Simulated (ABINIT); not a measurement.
AgCl (Fm-3m), treated twice.

It takes space group Fm-3m (No. 225, cubic). Conventional cell: a = 5.597 Å, b = 5.597 Å, c = 5.597 Å, α = 90.00°, β = 90.00°, γ = 90.00°. Ag has 6 Cl at 2.80 Å nearest. Nearest to Cl lie 6 Ag at 2.80 Å. Farther neighbours and most contacts between anions are not listed.

```
Ag Cl
1.0
     0.00000    2.79850    2.79850
     2.79850    0.00000    2.79850
     2.79850    2.79850    0.00000
Ag Cl
1 1
Direct
  0.00000 0.00000 0.00000
  0.50000 0.50000 0.50000
```

 The runs that relaxed it are not among those shown.

The first (ABINIT, G0W0 on PBE, norm-conserving files, 4×4×4 mesh, 127 bands, screening to 163.3 eV, Godby-Needs plasmon pole) moved the gap on the mesh from 0.92 eV to 2.16 eV.

Question: What gap does the second give (ABINIT, evGW on PBE, norm-conserving files, 4×4×4 mesh, 127 bands, screening to 163.3 eV, Godby-Needs plasmon pole, carried to self-consistency)?

2.85 eV, that is +0.69 eV from the first. Updating W too weakens the screening and widens the gap further.

The 4×4×4 mesh is coarse for this cell, which bears on the long-range parts of exchange and screening.

In the updated screening the q = 0 part is built from Kohn-Sham bands under a rigid shift, the other q from the quasiparticle levels.

Measured cost of this study's runs, whether or not they are used above (ABINIT, PBE, AgCl, 2 atoms, cutoff 37 Ha), all on 4 MPI ranks of Arm Neoverse V1, shared host:

| run | k-mesh | bands | screening cutoff | frequencies | runs | wall time |
| --- | --- | --- | --- | --- | --- | --- |
| SCF | 6×6×6 | – | – | – | 1 | 13 s |
| states at fixed density | 4×4×4 | 135 | – | – | 1 | 56 s |
| screening | 4×4×4 | 127 | 6 Ha | plasmon pole | 1 | 37 s |
| G0W0 self-energy | 4×4×4 | 127 | 6 Ha | plasmon pole | 1 | 9.6 s |
| screening, one cycle | 4×4×4 | 127 | 6 Ha | plasmon pole | 6 | 7.4 to 33 s each |
| evGW self-energy, one cycle | 4×4×4 | 127 | 6 Ha | plasmon pole | 3 | 2.6 min each |

Each time is that of one step. Some steps read the files of earlier runs, which need not all be listed here.

[Paths, hosts, dates, memory and timing lines, banners, echoed tables and standing remarks are left out of the program output.]

[Logs are printed without paths, hosts, clocks, repeated set-up lines and the standing remarks that a program may print on its own settings, such as how far it seeks lower states.]

[Runs of the session that timed out or met a known fault of the program may be left out.]

[Hosts, paths, dates, database ids (printed as entryN), source tags and the programs' standing remarks are cut or masked in the printed files.]

[G0W0 gaps are taken among the corrected bands and points alone; a level outside them can change the order at an edge.]

[Where the unnamed code stands beside ABINIT at settings called matched, ABINIT's density can come from a denser mesh and the files from another edition; pairs whose starting gaps differed by over 0.03 eV were left out, so agreement reads better than it is.]
